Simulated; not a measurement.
# Bands by layer and vacuum level of monolayer HfTe3

How far below the vacuum do the levels of monolayer HfTe3 lie, and where along the normal do they sit? Spin–orbit coupling is left out of the bands unless a step names it.

Main program and level: unnamed code; DFT, PBEsol, plane-wave PAW, default files, scalar-relativistic.

## (1) The starting structure

The structure is monoclinic, space group P2_1/m (No. 11). The conventional cell has a = 5.947 Å, b = 3.985 Å, c = 10.419 Å, α = 90.00°, β = 97.83°, γ = 90.00°. Hf has 8 Te at 2.93 to 3.19 Å nearest. Nearest to Te lie 1 Te at 2.77 Å and 2 Hf at 2.97 Å. Nearest to Te lie 4 Hf at 2.93 to 3.19 Å. Nearest to Te lie 1 Te at 2.77 Å and 2 Hf at 2.95 Å. Farther neighbours and most contacts between anions are not listed.

As a file:

```cif
data_structure
_symmetry_space_group_name_H-M 'P 1'
_symmetry_Int_Tables_number 1
_cell_length_a 5.9468
_cell_length_b 3.9845
_cell_length_c 10.4187
_cell_angle_alpha 90.000
_cell_angle_beta 97.828
_cell_angle_gamma 90.000
_cell_volume 244.57
loop_
_atom_site_label
_atom_site_type_symbol
_atom_site_fract_x
_atom_site_fract_y
_atom_site_fract_z
_atom_site_occupancy
Hf1 Hf 0.71275 0.25000 0.84097 1
Hf2 Hf 0.28725 0.75000 0.15903 1
Te3 Te 0.09764 0.25000 0.32667 1
Te4 Te 0.90236 0.75000 0.67333 1
Te5 Te 0.23738 0.25000 0.95047 1
Te6 Te 0.76262 0.75000 0.04953 1
Te7 Te 0.56135 0.25000 0.32003 1
Te8 Te 0.43865 0.75000 0.67997 1
```

## (2) The crystal that the slab is cut from

The crystal itself, as given and without relaxation, is the reference for what the surface changes.

Input file input.yaml:

```yaml
crystal:
  lattice:
    - [5.9467529013, 0.0, 0.0]
    - [0.0, 3.98450764, 0.0]
    - [-1.4191061618, 0.0, 10.3215976406]
  atoms:
    - { symbol: Hf, position: [0.71274508, 0.25, 0.84097463] }
    - { symbol: Hf, position: [0.28725492, 0.75, 0.15902537] }
    - { symbol: Te, position: [0.0976441, 0.25, 0.32667073] }
    - { symbol: Te, position: [0.9023559, 0.75, 0.67332927] }
    - { symbol: Te, position: [0.23737621, 0.25, 0.95047037] }
    - { symbol: Te, position: [0.76262379, 0.75, 0.04952963] }
    - { symbol: Te, position: [0.56135112, 0.25, 0.3200264] }
    - { symbol: Te, position: [0.43864888, 0.75, 0.6799736] }
kpoints:
  mp_grid: { grid: [4, 6, 4] }
scf:
  occupations: { method: fermi_dirac, width: 0.05 }
  n_extra_bands: 4
hamiltonian:
  xc: pbesol
  pseudopotentials: { kind: paw }
output:
  forces: true
  stress: true
```

Command:

```
> dft run input.yaml --threads 4 --pin off --max-ram 14336MiB --backend cpu --events-out ev --progress --plain --runs-dir out
```

Numbers of over 12 decimals in the logs are rounded to 6 here.

The program printed:

```text
scf.n_extra_bands = 4 over 74 filled bands (N_el = 148.0): the run solves 78 bands
Engine: dft, aarch64-unknown-linux-gnu
Pseudopotentials: kind: paw
Pseudopotential: Hf, paw, valence charge 26, recommended cutoff 420 eV (normal), Hf.paw
Pseudopotential: Te, paw, valence charge 16, recommended cutoff 420 eV (normal), Te.paw
Functional definition: PBEsol
  exchange = pbesol_x
  correlation = pbesol_c
Crystal: 8 atoms, lattice volume = 244.569 Å³
Basis set: ecut = 420 eV, 4763 PW (Γ), exchange–correlation on 80×54×144 points (8 copies of the dense FFT grid, shifted against one another)
Bands: 78, of which v1, the nominal top of the filled ones, is band 74 counted from 1 (73 counted from 0)
Symmetry: 4 space group operations
Space group: P21/m (ITA 11), of the structure as read, at distance tolerance 6.3e-5 Å
k-points: 40 of 96
Non-local potential: Hf, projectors of the file, l = 0: 3, l = 1: 2, l = 2: 2, l = 3: 3
Non-local potential: Te, projectors of the file, l = 0: 2, l = 1: 2, l = 2: 2, l = 3: 2
PAW form: soft (Blöchl's): semilocal exchange-correlation on the pseudo side does not see the compensation charge
PAW frozen core: Hf, regenerated for the run's functional, and the local potential with it (the file was generated under x = pbe(κ = 0.804, μ = 0.219515), c = pbe(β = 0.066725))
PAW frozen core: Te, regenerated for the run's functional, and the local potential with it (the file was generated under x = pbe(κ = 0.804, μ = 0.219515), c = pbe(β = 0.066725))
PAW one-centre angular grid: Hf, 590 points (default); XC on 64 Gauss nodes
PAW one-centre angular grid: Te, 590 points (default); XC on 64 Gauss nodes
Initial density: superposition of atomic densities (neutral atoms: chi_scale 0, normalization atom), corrected by the library's trained network
Initial wavefunctions: pseudopotential atomic-orbital guess
Functional: x = pbesol(κ = 0.804, μ = 0.123457), c = pbesol(β = 0.046)
SCF iter   1: F=—  HF=-72610.015782 eV  |F-HF|=—  |Δ(HF+E_count)|=         —  Δρ=3.61e-3  dr2=4.00e-2  ethr=1.77e-3  ⟨swp⟩=5.9  Hψ=11998  notcnv=0
preconditioner: auto → LDOS  [metal: Δε(μ)=0.007 eV  Ē_g=9.363 eV  σ=0.050 eV  W_gap=0.04  n_scr=64 (ndim 8)  ℏωp=20.1 eV  f_vac=0.078  D(μ)=4.21/eV (n_scr^D=20)  β→1.0]
SCF iter   2: F=—  HF=-72610.018620 eV  |F-HF|=—  |Δ(HF+E_count)|=   2.84e-3  Δρ=2.00e-3  dr2=2.65e-2  ethr=2.70e-5  ⟨swp⟩=2.5  Hψ=7038  notcnv=0
SCF iter   3: F=—  HF=-72610.012685 eV  |F-HF|=—  |Δ(HF+E_count)|=   5.94e-3  Δρ=5.77e-4  dr2=1.90e-3  ethr=1.79e-5  ⟨swp⟩=2.1  Hψ=6163  notcnv=0
SCF iter   4: F=—  HF=-72610.012418 eV  |F-HF|=—  |Δ(HF+E_count)|=   2.67e-4  Δρ=1.73e-4  dr2=1.32e-4  ethr=1.28e-6  ⟨swp⟩=2.0  Hψ=5850  notcnv=0
SCF iter   5: F=—  HF=-72610.012388 eV  |F-HF|=—  |Δ(HF+E_count)|=   2.91e-5  Δρ=5.14e-5  dr2=7.65e-6  ethr=8.89e-8  ⟨swp⟩=2.0  Hψ=6012  notcnv=0
SCF iter   6: F=—  HF=-72610.012451 eV  |F-HF|=—  |Δ(HF+E_count)|=   6.22e-5  Δρ=1.96e-5  dr2=1.44e-6  ethr=5.17e-9  ⟨swp⟩=2.0  Hψ=6014  notcnv=0
SCF iter   7: F=—  HF=-72610.012451 eV  |F-HF|=—  |Δ(HF+E_count)|=   3.02e-7  Δρ=8.27e-6  dr2=2.19e-7  ethr=9.70e-10  ⟨swp⟩=2.0  Hψ=5994  notcnv=0
SCF iter   8: F=-72610.012451 eV  HF=-72610.012451 eV  |F-HF|=2.47e-10  |Δ(HF+E_count)|=   2.12e-8  Δρ=2.24e-6  dr2=1.28e-8  ethr=6.76e-11  ⟨swp⟩=5.0  Hψ=11337  notcnv=0
SCF 1 converged in 8 iterations: F = -72610.012451 eV  dr2 = 1.28e-8
  greatest PAW one-centre occupation: 0.998 electrons in one spin orbital (limit 2), on the Te atom at site 7 (counted from 0), in its partial waves of l = 2
SCF converged after 8 iterations
Free energy (F): -72610.012451 eV
Harris-Foulkes:  -72610.012451 eV  (|F-HF|=2.47e-10)
Internal energy: -72609.979534 eV  (E = F + TS)
E sigma→0 (E₀):  -72609.995992 eV
Entropy (-TS):   -0.032917 eV (-4.115 meV/atom)
Fermi energy:    10.507611 eV
--- Per-component energies (eV) ---
  E_band       = -1817.970554
  E_kinetic    = 1927.391853
  E_local      = -23774.250348  (includes V_loc(G=0)·N_el)
  E_nonlocal   = -4324.806124
  E_hartree    = 12471.807593
  E_xc         = -1334.193993
  E_vxc        = -1155.361332  (∫ρ·V_xc dr)
  E_paw        = -41119.879691  (= ΣΔE_a)
  E_vpaw       = 565.440556  (= ΣTr[D̂ρ^β])
  E_aug_tail   = -0.001091  (compensation charges beyond the density's cutoff)
  E_ewald      = -16460.798807
  E_core_change = 4.751074  (= ΣΔE_core)
  E_smearing   = -0.032917  (= −TS)
  E_closure    = 0.000000  (closes the sum)
  Σ components = -72610.012451   (vs F -72610.012451, Δ=0.00e0)
--- Forces (eV/Å), atoms counted from 1 ---
  atom   1  Hf     0.02104255     0.00000000    -0.35138056
  atom   2  Hf    -0.02104255    -0.00000000     0.35138056
  atom   3  Te    -0.35491071     0.00000000    -0.24625633
  atom   4  Te     0.35491071    -0.00000000     0.24625633
  atom   5  Te    -0.00716168    -0.00000000    -0.24428561
  atom   6  Te     0.00716168     0.00000000     0.24428561
  atom   7  Te     0.36719057    -0.00000000    -0.19952939
  atom   8  Te    -0.36719057     0.00000000     0.19952939
  max |Σ_I F_I| component: 2.78e-17 eV/Å
--- Stress (GPa, compression-positive) ---
       -0.852186       0.000000       0.053563
        0.000000      -3.429158       0.000000
        0.053563       0.000000      -2.077854
  P = ⅓ Tr σ = -2.1197 GPa (-21.197 kbar)
```

It took 11 s on 4 threads of Arm Neoverse V1, shared host; peak memory 1.1 GiB; 43 s of CPU time.

In the SCF lines HF is the Harris–Foulkes energy and dr2 the Hartree energy of the density residual, in eV; the loop may stop once dr2 is under the threshold and the program's other checks hold. Hψ counts applications of the Hamiltonian.

This step gave:

```yaml
free_energy: -72610.0125 eV
energy_at_zero_smearing: -72609.9960 eV
smearing_term_ts: 0.03292 eV
fermi_energy: 10.51 eV
symmetry_operations: 4
pressure: -2.120 GPa
```

Forces of up to 0.43 eV/Å remain, so this geometry is not at rest at this level. At -2.1 GPa the cell is away from the equilibrium volume of this level: left free, it would shrink.

## (3) Relaxation

System of this step: HfTe3. The cell holds 8 atoms: 6 Te and 2 Hf. Cell: a = 5.947 Å, b = 3.985 Å, c = 21.744 Å, α = 90.0°, β = 90.0°, γ = 90.0°. It derives from HfTe3. How the cell was made: sheets cut from a layered crystal; 1 sheet. Regions: L1, 2 atoms (2 Te); L2, 1 atom (1 Hf); L3, 1 atom (1 Te); mid, 1 atom (1 Te); rest, 3 atoms (1 Hf and 2 Te). Vacuum lies along c.

The cut or typed positions aren't at rest, and spectra shift with geometry, so the relaxation comes first. A dispersion term is on.

Input file input.yaml:

```yaml
crystal:
  lattice:
    - [5.946752901, 0.0, 0.0]
    - [0.0, 3.98450764, 0.0]
    - [0.0, 0.0, 21.743527672]
  atoms:
    - { symbol: Te, position: [0.781053409, 0.25, 0.65506977] }
    - { symbol: Te, position: [0.246346002, 0.25, 0.651915723] }
    - { symbol: Hf, position: [0.010670358, 0.75, 0.575488941] }
    - { symbol: Te, position: [0.512168796, 0.75, 0.52351159] }
    - { symbol: Te, position: [0.010560268, 0.25, 0.47648841] }
    - { symbol: Hf, position: [0.512058706, 0.25, 0.424511059] }
    - { symbol: Te, position: [0.276383062, 0.75, 0.348084277] }
    - { symbol: Te, position: [0.741675655, 0.75, 0.34493023] }
kpoints:
  mp_grid: { grid: [6, 8, 1] }
scf:
  occupations: { method: fermi_dirac, width: 0.05 }
  n_extra_bands: 8
hamiltonian:
  xc: pbesol
  pseudopotentials: { kind: paw }
  dispersion: d3bj
output:
  forces: true
  write_potential: true
  volumetric_format: []
relax:
  f_tol: 0.03
  max_steps: 45
```

The program printed:

```text
[...]
Crystal: 8 atoms, lattice volume = 515.210 Å³
Basis set: ecut = 420 eV, 10027 PW (Γ), exchange–correlation on 80×54×300 points (8 copies of the dense FFT grid, shifted against one another)
Bands: 82, of which v1, the nominal top of the filled ones, is band 74 counted from 1 (73 counted from 0)
Symmetry: 4 space group operations
[...]
k-points: 20 of 48
[...]
SCF iter   1: F=—  HF=-72612.613983 eV  |F-HF|=—  |Δ(HF+E_count)|=         —  Δρ=2.31e-3  dr2=4.38e-2  ethr=1.77e-3  ⟨swp⟩=7.7  Hψ=6645  notcnv=0
[...]
SCF iter   6: F=-72612.615357 eV  HF=-72612.615357 eV  |F-HF|=1.37e-7  |Δ(HF+E_count)|=   1.62e-6  Δρ=1.11e-5  dr2=8.67e-7  ethr=4.85e-9  ⟨swp⟩=9.4  Hψ=13729  notcnv=0
SCF 1 converged in 6 iterations: F = -72612.615357 eV  dr2 = 8.67e-7
[...]
relax step   1: F+E_penalty+E_count = -72612.61535728 eV  Δ(F+E_penalty+E_count) = +0.000e0 eV  max|allowed force component| = 3.575e-1 eV/Å  Δτ_max = 0.0000 Å  (6 SCF iters, dr2 threshold 2.25e-5 eV, accepted)
[...]
iter 1 solved again at ethr=8.38e-5 eV; its pass at ethr=3.10e-3 eV (dr2=1.24e-1 eV) is discarded
[...]
SCF iter   6: F=-72612.708835 eV  HF=-72612.708836 eV  |F-HF|=9.41e-7  |Δ(HF+E_count)|=   2.77e-6  Δρ=1.62e-5  dr2=3.09e-6  ethr=5.40e-9  ⟨swp⟩=11.2  Hψ=15555  notcnv=0
SCF 2 converged in 6 iterations: F = -72612.708835 eV  dr2 = 3.09e-6
[...]
relax step   2: F+E_penalty+E_count = -72612.70883547 eV  Δ(F+E_penalty+E_count) = -9.348e-2 eV  max|allowed force component| = 2.472e-1 eV/Å  Δτ_max = 0.1986 Å  (6 SCF iters, dr2 threshold 7.99e-6 eV, accepted)
SCF iter   1: F=—  HF=-72612.738681 eV  |F-HF|=—  |Δ(HF+E_count)|=         —  Δρ=1.47e-3  dr2=1.51e-2  ethr=7.89e-5  ⟨swp⟩=4.9  Hψ=3893  notcnv=0  defer=38
[...]
SCF iter   5: F=-72612.736094 eV  HF=-72612.736094 eV  |F-HF|=1.04e-7  |Δ(HF+E_count)|=   1.80e-5  Δρ=1.41e-5  dr2=1.12e-6  ethr=2.58e-9  ⟨swp⟩=9.9  Hψ=14801  notcnv=0
SCF 3 converged in 5 iterations: F = -72612.736094 eV  dr2 = 1.12e-6
relax step   3: F+E_penalty+E_count = -72612.73609351 eV  Δ(F+E_penalty+E_count) = -2.726e-2 eV  max|allowed force component| = 7.995e-2 eV/Å  Δτ_max = 0.0563 Å  (5 SCF iters, dr2 threshold 3.82e-6 eV, accepted)
[...]
relax step   4: F+E_penalty+E_count = -72612.73697788 eV  Δ(F+E_penalty+E_count) = -8.844e-4 eV  max|allowed force component| = 9.522e-2 eV/Å  Δτ_max = 0.0319 Å  (7 SCF iters, accepted)
[...]
relax step   5: F+E_penalty+E_count = -72612.73903209 eV  Δ(F+E_penalty+E_count) = -2.054e-3 eV  max|allowed force component| = 3.420e-3 eV/Å  Δτ_max = 0.0161 Å  (5 SCF iters, dr2 threshold 9.49e-7 eV, accepted)
[...]
SCF iter   3: F=-72612.739032 eV  HF=-72612.739032 eV  |F-HF|=2.03e-8  |Δ(HF+E_count)|=   8.28e-8  Δρ=1.57e-6  dr2=2.97e-8  ethr=6.76e-11  ⟨swp⟩=9.8  Hψ=11506  notcnv=0
SCF 6 converged in 3 iterations: F = -72612.739032 eV  dr2 = 2.97e-8
relax step   6: F+E_penalty+E_count = -72612.73903230 eV  Δ(F+E_penalty+E_count) = -2.060e-7 eV  max|allowed force component| = 3.430e-3 eV/Å  Δτ_max = 0.0000 Å  (3 SCF iters, accepted)
NSCF: frozen V_eff on 20 k-points
the band table was solved once a step of the walk had ended and its energy, with any forces and stress, was formed, with the checks that follow a solve (7770 applications of the Hamiltonian). They found nothing against the state; the energy, forces and stress were not computed again (output.eigenvalues in the input reference)
SCF converged after 3 iterations
Free energy (F): -72612.739032 eV
[...]
Internal energy: -72612.714465 eV  (E = F + TS)
E sigma→0 (E₀):  -72612.726749 eV
Entropy (-TS):   -0.024567 eV (-3.071 meV/atom)
Fermi energy:    2.327491 eV
[...]
--- Forces (eV/Å), atoms counted from 1 ---
  atom   1  Te     0.00047262     0.00000000     0.00078383
  atom   2  Te    -0.00293366     0.00000000     0.00222806
  atom   3  Hf     0.00061701     0.00000000    -0.00343020
  atom   4  Te    -0.00012945     0.00000000     0.00305729
  atom   5  Te     0.00012945     0.00000000    -0.00305729
  atom   6  Hf    -0.00061701     0.00000000     0.00343020
  atom   7  Te     0.00293366     0.00000000    -0.00222806
  atom   8  Te    -0.00047262     0.00000000    -0.00078383
  max |Σ_I F_I| component: 3.25e-19 eV/Å
--- Band table (eV; the first three rows and the last of 20) ---
  k-point 0: bands = [... 70 lower, 1.8054, 1.8420, 2.5934, 2.7065, 2.7955, 3.5085, 4.4828, 4.7026, ... 4 higher]
  k-point 1: bands = [... 70 lower, 1.7343, 1.7957, 1.8820, 2.3571, 3.1651, 4.0427, 4.6233, 4.7896, ... 4 higher]
  k-point 2: bands = [... 70 lower, 1.2232, 1.6025, 1.6361, 1.6696, 3.9181, 4.3959, 4.5583, 4.8039, ... 4 higher]
  k-point 19: bands = [... 70 lower, 0.7456, 0.7456, 1.2971, 1.2971, 2.0921, 2.0921, 4.5445, 4.5445, ... 4 higher]
--- Relaxed structure (6 steps of the walk, 6 accepted, 0 SCFs on fresh bases) ---
  F+E_penalty+E_count = -72612.73903230 eV   max|allowed force component| = 3.430e-3 eV/Å
  atoms:
    - { symbol: Te, position: [0.771047, 0.25, 0.647829] }
    - { symbol: Te, position: [0.252504, 0.25, 0.647616] }
    - { symbol: Hf, position: [0.011452, 0.75, 0.574792] }
    - { symbol: Te, position: [0.511515, 0.75, 0.524104] }
    - { symbol: Te, position: [0.011214, 0.25, 0.475896] }
    - { symbol: Hf, position: [0.511277, 0.25, 0.425208] }
    - { symbol: Te, position: [0.270225, 0.75, 0.352384] }
    - { symbol: Te, position: [0.751682, 0.75, 0.352171] }
```

The job ended after 68 s (4 threads; peak memory 1.6 GiB).

Relaxation path:

| step | energy less that of the first step (eV) | largest force component (eV/Å) |
| --- | --- | --- |
| 1 | 0.0000 | 0.3575 |
| 2 | -0.0935 | 0.2472 |
| 3 | -0.1207 | 0.0800 |
| 4 | -0.1216 | 0.0952 |
| 5 | -0.1237 | 0.0034 |
| 6 | -0.1237 | 0.0034 |

Forces are held to the 4 operations that the run works with; a distortion that breaks them can't arise in this run.

The atoms that moved most (Å):

```
atom      dx     dy      dz  length
 Te8   0.060  0.000   0.157   0.168
 Te1  -0.060  0.000  -0.157   0.168
 Te2   0.037  0.000  -0.093   0.100
 Te7  -0.037  0.000   0.093   0.100
 Hf3   0.005  0.000  -0.015   0.016
 Hf6  -0.005  0.000   0.015   0.016
 Te4  -0.004  0.000   0.013   0.013
 Te5   0.004  0.000  -0.013   0.013
```

This step gave:

```yaml
free_energy: -72612.7390 eV
energy_at_zero_smearing: -72612.7267 eV
smearing_term_ts: 0.02457 eV
fermi_energy: 2.327 eV
work_function_upper_face: 5.025 eV
work_function_lower_face: 5.025 eV
```

The relaxation ends 15 meV an atom lower, with a largest force component of 0.0034 eV/Å.

## (4) Bands by layer

The main run: bands along the zone's path, the projected DOS and the planar potential.

Input file input.yaml:

```yaml
crystal:
  lattice:
    - [5.946752901, 0.0, 0.0]
    - [0.0, 3.98450764, 0.0]
    - [0.0, 0.0, 21.743527672]
  atoms:
    - { symbol: Te, position: [0.7710472494, 0.25, 0.6478294643] }
    - { symbol: Te, position: [0.2525042896, 0.25, 0.6476161772] }
    - { symbol: Hf, position: [0.0114519639, 0.75, 0.5747920627] }
    - { symbol: Te, position: [0.511515491, 0.75, 0.5241036353] }
    - { symbol: Te, position: [0.011213573, 0.25, 0.4758963647] }
    - { symbol: Hf, position: [0.5112771001, 0.25, 0.4252079373] }
    - { symbol: Te, position: [0.2702247744, 0.75, 0.3523838228] }
    - { symbol: Te, position: [0.7516818146, 0.75, 0.3521705357] }
kpoints:
  mp_grid: { grid: [6, 10, 1] }
scf:
  occupations: { method: fermi_dirac, width: 0.05 }
  n_extra_bands: 14
hamiltonian:
  xc: pbesol
  pseudopotentials: { kind: paw }
output:
  forces: true
  write_potential: true
  volumetric_format: []
  dos:
    projected: true
    de: 0.05
    e_range: [-30, 12]
    method: { smearing: { sigma: 0.15, scheme: gaussian } }
  eigenstates:
    kpoints:
      - [0.5, 0.0, 0.0]
      - [0.45, 0.0, 0.0]
      - [0.4, 0.0, 0.0]
      - [0.35, 0.0, 0.0]
      - [0.3, 0.0, 0.0]
      - [0.25, 0.0, 0.0]
      # [... 40 more points ...]
      - [0.5, 0.07142857, 0.0]
      - [0.5, 0.03571429, 0.0]
    e_range: [-8.0, 4.0]
    unfold:
      supercell_matrix: [[1, 0, 0], [0, 1, 0], [0, 0, 1]]
      layers:
        axis: 3
        edges: [0.168207, 0.447349, 0.447449, 0.552551, 0.552651, 0.831792]
```

The program printed:

```text
[...]
Crystal: 8 atoms, lattice volume = 515.210 Å³
Basis set: ecut = 420 eV, 10027 PW (Γ), exchange–correlation on 80×54×300 points (8 copies of the dense FFT grid, shifted against one another)
Bands: 88, of which v1, the nominal top of the filled ones, is band 74 counted from 1 (73 counted from 0)
Symmetry: 4 space group operations
[...]
k-points: 24 of 60
[...]
SCF iter   1: F=—  HF=-72609.948530 eV  |F-HF|=—  |Δ(HF+E_count)|=         —  Δρ=2.43e-3  dr2=4.44e-2  ethr=1.77e-3  ⟨swp⟩=7.8  Hψ=8496  notcnv=0  defer=27
[...]
SCF iter   8: F=-72609.949605 eV  HF=-72609.949605 eV  |F-HF|=3.57e-8  |Δ(HF+E_count)|=   2.59e-7  Δρ=1.57e-6  dr2=1.10e-8  ethr=6.76e-11  ⟨swp⟩=18.7  Hψ=16385  notcnv=0
SCF 1 converged in 8 iterations: F = -72609.949605 eV  dr2 = 1.10e-8
[...]
SCF converged after 8 iterations
Free energy (F): -72609.949605 eV
[...]
Internal energy: -72609.929235 eV  (E = F + TS)
E sigma→0 (E₀):  -72609.939420 eV
Entropy (-TS):   -0.020370 eV (-2.546 meV/atom)
Fermi energy:    2.324682 eV
[...]
--- Forces (eV/Å), atoms counted from 1 ---
  atom   1  Te     0.00092291     0.00000000     0.10247949
  atom   2  Te    -0.00342636     0.00000000     0.10378101
  atom   3  Hf     0.00059884     0.00000000     0.04866660
  atom   4  Te    -0.00016953     0.00000000     0.01158876
  atom   5  Te     0.00016953     0.00000000    -0.01158876
  atom   6  Hf    -0.00059884     0.00000000    -0.04866660
  atom   7  Te     0.00342636     0.00000000    -0.10378101
  atom   8  Te    -0.00092291     0.00000000    -0.10247949
  max |Σ_I F_I| component: 1.39e-17 eV/Å
--- Band table (eV; the first three rows and the last of 24) ---
  k-point 0: bands = [... 70 lower, 1.8057, 1.8439, 2.5948, 2.7120, 2.7982, 3.5117, 4.4845, 4.7051, ... 10 higher]
  k-point 1: bands = [... 70 lower, 1.8180, 1.8323, 1.9895, 2.4522, 3.0427, 3.9415, 4.5758, 4.8152, ... 10 higher]
  k-point 2: bands = [... 70 lower, 1.2207, 1.7070, 1.8374, 1.9466, 3.6112, 4.2852, 4.6731, 4.7539, ... 10 higher]
  k-point 23: bands = [... 70 lower, 0.7483, 0.7483, 1.2982, 1.2982, 2.0931, 2.0931, 4.5473, 4.5473, ... 10 higher]
```

The job ended after 55 s (4 threads; peak memory 2.1 GiB).

This step gave:

- free energy: -72609.9496 eV
- energy at zero smearing: -72609.9394 eV
- smearing term TS: 0.02037 eV
- Fermi energy: 2.325 eV
- zero of energy: Fermi level
- share of occupied states in no projected shell: 0.006 of the occupied states in the window
- DOS at the Fermi level: 2.453 states/eV/cell
- work function, upper face: 5.026 eV
- work function, lower face: 5.026 eV

(Part 1 of 2 ends here.)

[Logs are printed without paths, hosts, clocks, repeated set-up lines and the standing remarks that a program may print on its own settings, such as how far it seeks lower states.]

[Hosts, paths, dates, database ids (printed as entryN), source tags and the programs' standing remarks are cut or masked in the printed files.]

[Maps of the electrostatic potential energy from the program leave out the sawtooth potential of an applied field or a dipole correction, so their vacuum need not be flat; work functions include it.]
